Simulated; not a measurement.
**V_F in MgF2 (P4_2/mnm): charge-transition levels and formation energies**

Aim: at which Fermi levels does V_F in MgF2 (P4_2/mnm) change its charge? The model is a cell of 72 host atoms with 1 F taken out.

Program: an electronic-structure code. Level of theory: place-levels on PBEsol runs: charge-transition levels and formation energies with image-charge correction and potential alignment at the atomic sites; PAW set soft_1. Results are calculated unless marked as measured.

### Step 1. The structure

The cell holds 71 atoms: 24 Mg and 47 F. Its edges and angles: a = 9.140 Å, b = 9.140 Å, c = 9.053 Å, α = 90.0°, β = 90.0°, γ = 90.0°. It derives from MgF2 (space group P4_2/mnm). Nearest the centre at fractional (0.402, 0.598, 0.500): Mg25 at 1.96 Å, Mg67 at 1.97 Å, Mg61 at 1.97 Å, F47 at 2.54 Å, F70 at 2.78 Å, F15 at 2.78 Å, F64 at 2.78 Å, F9 at 2.78 Å.

Screening for the image-charge correction: ε∞ = (2.03, 2.03, 2.06), ε0 = (5.73, 5.73, 4.84), from a response run on this crystal (DFPT, PBEsol) at that run's own cell.

The relaxed host is scaled by −1.5 % along all axes; the dielectric constants are those of the unstrained host.

The cell's shortest repeat is 9.1 Å.

### Step 2. What was run first

A transition level is the Fermi level at which two charge states cost the same, so each charge needs its own total energy, at its own relaxed structure.

Random displacements of about 0.05 Å break the site symmetry at the start, so that the relaxation can reach a distorted minimum if there is one. Forces are taken at one point at (¼, ¼, ¼). The cell holds 1 electron more than the neutral one, with a uniform background that keeps it neutral on the whole.

The sampling was tested on the host first: at the k-points planned (1x1x1 shifted 0.25 0.25 0.25) its energy lies 0.000 eV an atom from the dense-mesh value, under the bound of 0.02 eV set for this test; that bounds the host's error, not the defect's.

One of the inputs; charge, spin and start change from state to state.

The input, qm1.relax/input.yaml:

```yaml
crystal:
  lattice:
    - [9.13955617, 0.0, 0.0]
    - [0.0, 9.13955617, 0.0]
    - [0.0, 0.0, 9.0530597]
  atoms:
    - { symbol: Mg, position: [0.25, 0.25, 0.16666667] }
    - { symbol: Mg, position: [0.0, 0.0, 0.0] }
[... 4 atom lines left out ...]
    - { symbol: Mg, position: [0.25, 0.25, 0.5] }
[... 1 atom line left out ...]
    - { symbol: F, position: [0.34826869, 0.34826869, 0.33333333] }
[... 2 atom lines left out ...]
    - { symbol: F, position: [0.09826869, 0.40173131, 0.5] }
[... 2 atom lines left out ...]
    - { symbol: F, position: [0.34826869, 0.34826869, 0.66666667] }
[... 3 atom lines left out ...]
    - { symbol: Mg, position: [0.25, 0.75, 0.16666667] }
[... 2 atom lines left out ...]
    - { symbol: F, position: [0.40173131, 0.59826869, 0.16666667] }
[... 2 atom lines left out ...]
    - { symbol: Mg, position: [0.25, 0.75, 0.5] }
[... 1 atom line left out ...]
    - { symbol: F, position: [0.34826869, 0.84826869, 0.33333333] }
    - { symbol: F, position: [0.15173131, 0.65173131, 0.33333333] }
[... 1 atom line left out ...]
    - { symbol: Mg, position: [0.25, 0.75, 0.83333333] }
[... 1 atom line left out ...]
    - { symbol: F, position: [0.34826869, 0.84826869, 0.66666667] }
    - { symbol: F, position: [0.40173131, 0.59826869, 0.83333333] }
    - { symbol: F, position: [0.15173131, 0.65173131, 0.66666667] }
[... 12 atom lines left out ...]
    - { symbol: F, position: [0.59826869, 0.40173131, 0.5] }
[... 12 atom lines left out ...]
    - { symbol: Mg, position: [0.75, 0.75, 0.5] }
    - { symbol: Mg, position: [0.5, 0.5, 0.33333333] }
[... 2 atom lines left out ...]
    - { symbol: F, position: [0.65173131, 0.65173131, 0.33333333] }
    - { symbol: F, position: [0.59826869, 0.90173131, 0.5] }
[... 1 atom line left out ...]
    - { symbol: Mg, position: [0.5, 0.5, 0.66666667] }
[... 2 atom lines left out ...]
    - { symbol: F, position: [0.65173131, 0.65173131, 0.66666667] }
    - { symbol: F, position: [0.59826869, 0.90173131, 0.83333333] }
  host:
    repeats: [2, 2, 3]
    atoms:
      - { symbol: Mg, position: [0.5, 0.5, 0.5] }
      - { symbol: Mg, position: [0.0, 0.0, 0.0] }
      - { symbol: F, position: [0.69653738, 0.69653738, 0.0] }
      - { symbol: F, position: [0.80346262, 0.19653738, 0.5] }
      - { symbol: F, position: [0.30346262, 0.30346262, 0.0] }
      - { symbol: F, position: [0.19653738, 0.80346262, 0.5] }
total_charge: -1
basis:
  ecutwfc: 420
  xc_grid: 2
hamiltonian:
  xc: pbesol
  pseudopotentials: { kind: paw, paw: { folder: soft_1 }, xc_functional: pbe }
kpoints:
  mp_grid: { grid: [1, 1, 1], shift: [0.25, 0.25, 0.25] }
scf:
  occupations: { method: fixed }
  max_iter: 80
output:
  forces: true
  charged_corrections:
    epsilon: [2.03, 2.03, 2.06]
    static_epsilon: [5.73, 5.73, 4.84]
    defect_position: [0.401731, 0.598269, 0.5]
relax:
  f_tol: 0.02
  max_steps: 80
  random_displacement: { amplitude: 0.05, seed: 8891 }
checkpoint:
  write: "../qm1.relax.run"
  compress: false
  write_wavefunctions: true
  write_every: 100000
```

The run is started by

```sh
> dft run input.yaml --threads 4 --pin off --max-ram 7536MiB --backend cpu --events-out ev --progress --plain --runs-dir out
```

Defect states can disperse in a cell of this size, so the energy is taken again at a 2×2×2 shifted mesh, on the relaxed structure.

The run of this state that the levels use, under PBEsol:

The input, qm1.point/input.yaml:

```yaml
crystal:
  checkpoint: "../qm1.relax.run"
  host: checkpoint
total_charge: -1
basis:
  ecutwfc: 420
  xc_grid: 2
hamiltonian:
  xc: pbesol
  pseudopotentials: { kind: paw, paw: { folder: soft_1 }, xc_functional: pbe }
kpoints:
  mp_grid: { grid: [2, 2, 2], shift: [0.5, 0.5, 0.5] }
scf:
  occupations: { method: fermi_dirac, width: 0.01 }
  max_iter: 80
output:
  forces: true
  eigenvalues: true
  charged_corrections:
    epsilon: [2.03, 2.03, 2.06]
    static_epsilon: [5.73, 5.73, 4.84]
    defect_position: [0.401731, 0.598269, 0.5]
  eigenstates: { localisation: true }
  populations: true
  band_densities: [{ bands: [v1, v1] }, { bands: [c1, c1] }]
  write_density: true
  write_potential: true
  volumetric_format: npy
  elf: true
checkpoint:
  read: "../qm1.relax.run"
  write: "../qm1.point.run"
  compress: false
  write_wavefunctions: false
  write_every: 100000
```

Relaxations under PBEsol at one point at (¼, ¼, ¼); times on 4 threads of Intel Xeon Platinum 8223CL at 3.00GHz (Skylake/Cascade Lake), shared host:

```csv
charge,moment (μB),occupations,outcome,steps,largest displacement against the far atoms (Å),time
−1,0,fixed,converged,6,0.29,50 s
0,1,fixed,converged,5,0.05,77 s
+1,0,fixed,converged,4,0.23,37 s
```

Single points under PBEsol at a 2×2×2 shifted mesh; times on 4 threads of Intel Xeon Platinum 8223CL at 3.00GHz (Skylake/Cascade Lake), shared host:

```csv
charge,moment (μB),occupations,outcome,time
−1,0,fermi-dirac,converged,49 s
0,1,fermi-dirac,converged,1.7 min
+1,0,fermi-dirac,converged,46 s
```

Distances (Å) from the ideal centre to the nearest atoms after relaxation with PBEsol:

```csv
charge,moment (μB),1.,2.,3.,4.,5.,6.
−1,0,Mg 1.67,Mg 1.79,Mg 1.80,F 2.57,F 2.83,F 2.83
0,1,Mg 1.91,Mg 1.96,Mg 1.96,F 2.52,F 2.76,F 2.77
+1,0,Mg 2.17,Mg 2.19,Mg 2.20,F 2.42,F 2.66,F 2.66
```

### Step 3. Placing the levels, PBEsol

A charged cell interacts with its images and the background, and its potential has another zero than the host's. place-levels removes the first by a point-charge model, screened by the static dielectric constant since the ions have relaxed around the charge, and the second by comparing potentials at atoms far from the defect.

The host is a run of the defect-free crystal in the same cutoffs, grids and k-points, so that basis and sampling errors cancel in part in the differences. Its band edges come from a run of the primitive cell that searches the zone for them. The host is run in a cell of 18 atoms on a matching mesh. Chemical potentials are energies per atom of F (F2 molecule), run with the same functional and cutoff.

The input, levels.point.yaml:

```yaml
host:
  run: host.point.run
  levels_from: { run: edges.point.run }
states: [qm1.point.run, q0_M1.point.run, qp1.point.run]
geometry_from:
  qm1.point.run: qm1.relax.run
  q0_M1.point.run: q0_M1.relax.run
  qp1.point.run: qp1.relax.run
  host.point.run: host.relax.run
chemical_potentials:
  F:
    energy: -797.650638
    dataset: "<sha256 of the dataset>"
epsilon: [2.03, 2.03, 2.06]
static_epsilon: [5.73, 5.73, 4.84]
vertical:
  - { from: qm1.point.run, to: qm1.point_neutral.run }
  - { from: qp1.point.run, to: qp1.point_neutral.run }
```

The run is started by

```sh
> dft place-levels levels.point.yaml -- --threads 4 --pin off --max-ram 7536MiB
```

Numbers of over 12 decimals in the logs are rounded to 6 here.

The program printed:

```text
[... repeated set-up lines and file paths are left out, and long positions are rounded to six places ...]
(+1/0) 5.286 eV above the valence edge, 1.907 eV under the conduction edge
(0/-1) 6.405 eV above the valence edge, 0.788 eV under the conduction edge
formation energy of charge +1: +1.503 eV with the Fermi level at the valence edge
formation energy of charge 0: +6.789 eV with the Fermi level at the valence edge
formation energy of charge -1: +13.193 eV with the Fermi level at the valence edge
vertical -1 to 0: no energy, since no alignment is typed
  the change from vertical[0].from (qm1.point.run) to vertical[0].to (qm1.point_neutral.run): by its potential at epsilon [2.03, 2.03, 2.06] it stands at 0.399 0.601 0.499, with an rms radius of about 1.8 Å (1.0 1.0 1.1 Å across the planes of the cell's [...]
vertical +1 to 0: no energy, since no alignment is typed
  the change from vertical[1].from (qp1.point.run) to vertical[1].to (qp1.point_neutral.run): by its potential at epsilon [2.03, 2.03, 2.06] it stands at 0.405 0.595 0.501, with an rms radius of about 2.4 Å (1.4 1.4 1.4 Å across the planes of the cell's [...]
  edges by pbesol of host.levels_from (edges.point.run), its mesh sampled to repeats of 27.16 Å (the valence edge +0.106 eV and the conduction edge -0.600 eV from those of the host's own run), gap 7.193 eV; the host is sampled to repeats of 25.73 Å
  the defect's cells are sampled to repeats of 25.73 Å, like sampling
  charge +1: -83633.7474 eV with its correction of +0.296 eV, at epsilon [5.73, 5.73, 4.84], aligned at sites: -0.1171 eV, mean over 40 atomic sites at or beyond 4.53 Å from the host's site at [0.4013, 0.5987, 0.5000] by the defect at [0.4017, 0.5983, [...]
  charge 0: +0.000 eV for its dipole among its images, +0.000 omitted
  charge -1: -83616.7540 eV with its correction of +0.465 eV, at epsilon [5.73, 5.73, 4.84], aligned at sites: -0.0523 eV, mean over 40 atomic sites at or beyond 4.53 Å from the host's site at [0.4013, 0.5987, 0.5000] by the defect at [0.4017, 0.5983, [...]
  of states[2] (qp1.point.run): its displacements don't fall off away from the defect: farther atoms stand 0.047 Å off the host's places. [...]
  of states[1] (q0_M1.point.run): stability_check_not_made
  of states[0] (qm1.point.run): its displacements don't fall off away from the defect: farther atoms stand 0.033 Å off the host's places. [...]
  of vertical[0].from (qm1.point.run): its displacements don't fall off away from the defect: farther atoms stand 0.033 Å off the host's places. [...]
  of vertical[0].to (qm1.point_neutral.run): its displacements don't fall off away from the defect: farther atoms stand 0.033 Å off the host's places. [...]
  of vertical[1].from (qp1.point.run): its displacements don't fall off away from the defect: farther atoms stand 0.047 Å off the host's places. [...]
  of vertical[1].to (qp1.point_neutral.run): its displacements don't fall off away from the defect: farther atoms stand 0.047 Å off the host's places. [...]
```

Elapsed: 0.47 s, on 4 threads of Intel Xeon Platinum 8223CL at 3.00GHz (Skylake/Cascade Lake), shared host.

Levels between the charges placed, in eV above the valence top:

```csv
,gap (eV),(+1/0),(0/−1)
PBEsol,7.19,5.29,6.40
```

Corrections by state:

```csv
charge,moment (μB),image terms and alignment (eV),band filling (eV),ε used,"over the lowest of its charge, as the program ranks them, band filling apart (eV)"
+1,0.0,0.296,-,"principal values (4.84, 5.73, 5.73)",0.000
0,1.0,0.000,-,-,0.000
−1,0.0,0.465,-,"principal values (4.84, 5.73, 5.73)",0.000
```

The charged structures listed were also run neutral, and place-levels reads from each pair, by the potential or the spins, how wide the charge is by which they differ; that can be the carrier of either run.

```csv
charge,rms radius (Å),spread where it is widest against the cell (Å),wide from (Å),reading
+1,2.4,1.38,1.57,narrow
−1,1.8,1.05,1.57,narrow
```

The neutral runs of these pairs need not share the spin of the lowest neutral state, and very wide values only mean spread over the cell.

From the program's caveats on the states, each cut to its opening words:

- charge +1: its displacements don't fall off away from the defect: farther atoms stand 0.047 Å off the host's places
- charge 0 (1 μB): flagged: stability check not made
- charge −1: its displacements don't fall off away from the defect: farther atoms stand 0.033 Å off the host's places

The host's formation energy from the elements is -3.524 eV per atom at this strain; it sets how far the chemical potentials can move.

Limit set by the element alone; other compounds of these elements are not counted. Chemical potentials from the elements' reference states: F 0.00 eV, Mg -10.57 eV. Formation energies (F-rich), with the Fermi level at the valence top and at the conduction bottom (gap 7.19 eV):

```csv
charge,at valence top (eV),at conduction bottom (eV),correction included (eV)
+1,1.50,8.70,0.30
0,6.79,6.79,0.00
−1,13.19,6.00,0.47
```

(Fermi level (eV), lowest formation energy (eV)): (0.00, 1.50), (0.65, 2.16), (1.31, 2.81), (1.96, 3.46), (2.61, 4.12), (3.27, 4.77), (3.93, 5.43), (4.58, 6.08), (5.23, 6.74), (5.89, 6.79), (6.54, 6.65), (7.19, 6.00)

Limit set by the element alone; other compounds of these elements are not counted. Chemical potentials from the elements' reference states: Mg 0.00 eV, F -5.29 eV. Formation energy by charge state (Mg-rich; gap 7.19 eV):

```csv
charge,at valence top (eV),at conduction bottom (eV),correction included (eV)
+1,-3.78,3.41,0.30
0,1.50,1.50,0.00
−1,7.91,0.71,0.47
```

```csv
Fermi level (eV),lowest formation energy (eV)
0.00,-3.78
0.65,-3.13
1.31,-2.48
1.96,-1.82
2.61,-1.17
3.27,-0.52
3.93,0.14
4.58,0.80
5.23,1.45
5.89,1.50
6.54,1.37
7.19,0.71
```

### Step 4. The same at the relaxations' own k-points

The relaxations' own energies give the levels at their sampling, for comparison.

The input, levels.relax_mesh.yaml:

```yaml
host:
  run: host.relax.run
  levels_from: { run: edges.relax.run }
states: [qm1.relax.run, q0_M1.relax.run, qp1.relax.run]
chemical_potentials:
  F:
    energy: -797.650638
    dataset: "<sha256 of the dataset>"
```

The run is started by

```sh
> dft place-levels levels.relax_mesh.yaml -- --threads 4 --pin off --max-ram 7536MiB
```

The program printed:

```text
(+1/0) 5.286 eV above the valence edge, 1.907 eV under the conduction edge
(0/-1) 6.404 eV above the valence edge, 0.789 eV under the conduction edge
formation energy of charge +1: +1.503 eV with the Fermi level at the valence edge
formation energy of charge 0: +6.788 eV with the Fermi level at the valence edge
formation energy of charge -1: +13.193 eV with the Fermi level at the valence edge
  edges by pbesol of host.levels_from (edges.relax.run), its mesh sampled to repeats of 27.16 Å (the valence edge +0.106 eV and the conduction edge -0.600 eV from those of the host's own run), gap 7.193 eV; the host is sampled to repeats of 12.86 Å
[... the lines on each state left out ...]
```

The job ended after 0.17 s (4 threads).

Levels between neighbouring charges, in eV above the valence top:

```csv
,gap (eV),(+1/0),(0/−1)
"one point at (¼, ¼, ¼)",7.19,5.29,6.40
a 2×2×2 shifted mesh,7.19,5.29,6.40
```

Going from one point at (¼, ¼, ¼) to a 2×2×2 shifted mesh moves the levels that carry no band-filling term by up to 0.00 eV and formation energies against the elements by up to 0.00 eV.

### Step 5. Summary of results

```
gap of the host                                                          : 7.19 eV (PBEsol)
level (plus 1/0)                                                         : 5.29 eV above the valence top
level (0/minus 1)                                                        : 6.40 eV above the valence top
lowest of the charges placed, just above the valence top (0.02 eV)       : +1
lowest of the charges placed, just below the conduction bottom (0.02 eV) : −1
lowest formation energy at mid-gap of the charges run, F-rich            : 5.10 eV
lowest formation energy at mid-gap of the charges run, Mg-rich           : -0.19 eV
```

Of the charges placed (−1, 0 and +1), the lowest changes at 5.29 eV (+1/0) and 6.40 eV (0/−1) above the valence top, in a gap of 7.19 eV. Charges above +1 and below −1 were not placed, so these runs say nothing of levels that involve them. States placed: +1 at 0 μB; 0 at 1 μB; −1 at 0 μB. Other spin states or structures, where not listed, weren't placed. Going from one point at (¼, ¼, ¼) to a 2×2×2 shifted mesh moves the levels that carry no band-filling term by up to 0.00 eV and formation energies against the elements by up to 0.00 eV. Keep in mind: PBEsol makes the gap too small and tends to spread out bound carriers; where a gas molecule sets a chemical potential or the host's formation energy, its binding is uncorrected.

[Logs are printed without paths, hosts, clocks, repeated set-up lines and the standing remarks that a program may print on its own settings, such as how far it seeks lower states.]

[Hosts, paths, dates, database ids (printed as entryN), source tags and the programs' standing remarks are cut or masked in the printed files.]

[Where a table of states has a column of steps, it counts the stored structures, which are thinned; the runs took as many ionic steps or more.]

[A defect's name tells the site on which it was built; relaxed atoms can leave that site.]

[For some hosts the program warned that the k-mesh of the response run may be too coarse for force constants and the static dielectric constant; such warnings are not shown here.]
